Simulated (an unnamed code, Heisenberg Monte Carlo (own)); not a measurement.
**From J_ij to an ordering temperature, by hand: NaVF3**

The couplings of NaVF3 come from one DFT run. What ordering temperature do they give in mean field, and can the program's values be reproduced by hand?

Main program and level: unnamed code; PBEsol with U = 3.2 eV on V d; plane-wave spin-polarised DFT, collinear, PAW, exchange couplings from one run's states; PAW set soft_1.

In doubt: couplings from runs with rigid moments are approximate, which bears on exchange couplings and what follows from them.

**1. The structure**

It takes space group Pm-3m (No. 221, cubic). The conventional cell has a = 4.168 Å, b = 4.168 Å, c = 4.168 Å, α = 90.00°, β = 90.00°, γ = 90.00°. Nearest to Na lie 12 F at 2.95 Å. V has 6 F at 2.08 Å nearest. Nearest to F lie 2 V at 2.08 Å. Farther neighbours and most contacts between anions are not listed.

**2. The couplings**

Contents of input.yaml:

```yaml
crystal:
  lattice:
    - [8.335674, 0.0, 0.0]
    - [4.167837, 4.167837, 0.0]
    - [4.167837, 0.0, 4.167837]
  atoms:
    - { symbol: Na, position: [0.0, 0.0, 0.0] }
    - { symbol: Na, position: [0.5, 0.0, 0.0] }
    - { symbol: V, position: [0.75, 0.5, 0.5], spin: 2.2 }
    - { symbol: V, position: [0.25, 0.5, 0.5], spin: -2.2 }
    - { symbol: F, position: [0.5, 0.5, 0.5] }
    - { symbol: F, position: [0.0, 0.5, 0.5] }
    - { symbol: F, position: [0.0, 0.0, 0.5] }
    - { symbol: F, position: [0.5, 0.0, 0.5] }
    - { symbol: F, position: [0.0, 0.5, 0.0] }
    - { symbol: F, position: [0.5, 0.5, 0.0] }
magnetization:
  spin_polarized: true
kpoints:
  mp_grid: { grid: [4, 8, 8] }
  band_path:
    path:
      - [0.0, 0.0, 0.0]
      - [0.0, 0.5, 0.0]
      - [0.25, 0.625, 0.25]
      - [0.75, 0.75, 0.375]
      - [0.0, 0.0, 0.0]
      - [0.5, 0.5, 0.5]
      - [0.5, 0.75, 0.25]
    npoints: 11
hamiltonian:
  xc: pbesol
  hubbard:
    sites: [{ species: V, l: d, u_eff: 3.2, starting_ns: occupation_matrices }]
  pseudopotentials: { kind: paw, paw: { folder: soft_1 }, xc_functional: pbe }
scf:
  occupations: { method: fermi_dirac, width: 0.05 }
  lower_state_search: "off"
output:
  write_bands: true
  eigenstates:
    nscf_kmesh: { grid: [4, 8, 8] }
    top_band: c86
    exchange_couplings: { magnetic: [{ species: V }] }
checkpoint:
  read: ground.run
```

Run with:

```console
dft run input.yaml --threads 4 --pin off --max-ram 8192MiB --backend cpu --events-out ev --progress --plain --runs-dir out
```

Numbers of over 12 decimals in the logs are rounded to 6 here.

The log of the run:

```text
[...]
k-point 0 ↑: bands = [... 39 lower, 1.3443, 5.0860, 5.0860, 5.0860, 6.8069, 9.3956, 9.3956, 10.8696, ... 9 higher]
  k-point 1 ↑: bands = [... 39 lower, 1.3430, 5.0862, 5.1161, 5.1161, 7.0343, 9.3989, 9.5083, 10.7097, ... 9 higher]
  k-point 2 ↑: bands = [... 39 lower, 1.3404, 5.0878, 5.1809, 5.1809, 7.6367, 9.4067, 9.6709, 10.6098, ... 9 higher]
  k-point 18 ↓: bands = [... 39 lower, 1.0832, 5.1485, 5.2005, 5.2005, 8.9573, 9.0178, 9.7870, 9.7870, ... 9 higher]
Occupation matrices written to <dir>
[key lines of the parts left out:]
SCF converged after 11 iterations
Magnetization: 0.0000 μB (43.0000 up, 43.0000 down)
Free energy (F): -13530.872924 eV
Fermi energy:    6.165918 eV
```

The job ended after 3.3 min (4 threads of Arm Neoverse V2, shared host; peak memory 2.1 GiB).

This run about the antiferromagnetic state, at constrained moments, gave the couplings below. The convention is E = −Σ J_ij e_i·e_j over ordered pairs of unit vectors, so every pair counts twice and J > 0 favours parallel moments. The V atoms that carry the moments see the same couplings, so one of them stands for all; s is +1 for neighbours whose moment is parallel in this state and −1 for opposed ones.

```
distance (Å)  neighbours z   s  J (meV)
        4.17             6  -1    -2.62
        5.89            12  +1  0.00842
```

Shells beyond 5.89 Å are left out: from this cut on the running sum stays, over the next shells, within 2.5 % of the sum out to 10.2 Å, so closeness to the program's value is partly built in; the exercise shows the formula.

**3. The molecular field**

In mean field each spin sees h = 2 J₀ m along its own direction, with J₀ = Σ z s J (the 2 comes from counting each pair twice). For classical unit spins m = coth x − 1/x with x = h/k_BT, which is x/3 for small x, so order sets in at k_BT = 2 J₀/3.

| distance (Å) | z × s × J | term (meV) | running J₀ (meV) | 2 J₀/3k_B (K) |
| --- | --- | --- | --- | --- |
| 4.17 | 6 × (-1) × (-2.62) | 15.7 | 15.7 | 122 |
| 5.89 | 12 × (+1) × (0.00842) | 0.101 | 15.8 | 122 |

With k_B = 0.08617 meV/K: T = 2 × 15.82 / (3 × 0.08617) = 122 K. The program, summing all shells, gives 122 K.

**4. A check against total energies**

The energy of a collinear order is −Σ z s J a spin, with the signs s of that order. Summed by program over every pair out to 10.2 Å, against the free energies of self-consistent runs at a smearing of 0.05 eV (meV a magnetic atom, above «antiferro q=(1/2,1/2,1/2) +−»; q in fractions of the reciprocal vectors of the smallest cell):

| typed order | from the couplings | self-consistent | largest moment (μB) |
| --- | --- | --- | --- |
| antiferro q=(0,1/2,1/2) +− | 10.6 | 10.3 | 2.24 |
| antiferro q=(0,0,1/2) +− | 21.1 | 20.8 | 2.25 |
| ferro + | 31.4 | 30.9 | 2.25 |

**5. Outcome**

| Item | Value |
| --- | --- |
| J₀ from the table | 15.8 meV |
| mean-field temperature by hand | 122 K |
| mean-field temperature of the program | 122 K |

What this shows: The table gives J₀ = 15.8 meV and a mean-field temperature of 122 K, 0.16 % from the program's value. Summed by distance, the neighbours at 4.17 Å support the order most, with 15.7 meV. The couplings miss the energies of the other orders by up to 2 %; leaving out the last 1 Å of pairs moves the sums by under 0.01 meV. Fluctuations lower the estimate: 80.8 K by Tyablikov, 83.4 K by Monte Carlo (own code), smoothed heat-capacity peak and 91.7 K by its susceptibility peak, against 122 K in mean field.

Caveats: In sibling runs with other settings (the kind of rotation, the Hubbard U and strain; 1 of 12 at rigid moments) the mean-field temperature, where this order stays the lowest by its couplings, runs from 77.2 to 222 K. This exercise is set only for crystals whose listed pairs give the program's mean-field value within 4 %, so that agreement is no test of the method. Temperatures are for classical spins of fixed length. The cell is a computed entry of a database, at its computed volume; whether it is the phase that this substance takes at low temperature was not checked, so the results belong to this structure alone. The program's own search for lower states was off in the run that this rests on.

[Logs and program files are shortened in this print: banners, set-up blocks, solver, clock and traceback lines can be left out without a mark of their own.]

[Logs are printed without paths, hosts, clocks, repeated set-up lines and the standing remarks that a program may print on its own settings, such as how far it seeks lower states.]

[Hosts, paths, dates, database ids (printed as entryN), source tags and the programs' standing remarks are cut or masked in the printed files.]

[Where a cell is said to come from a database of computed structures, the database is the Materials Project.]
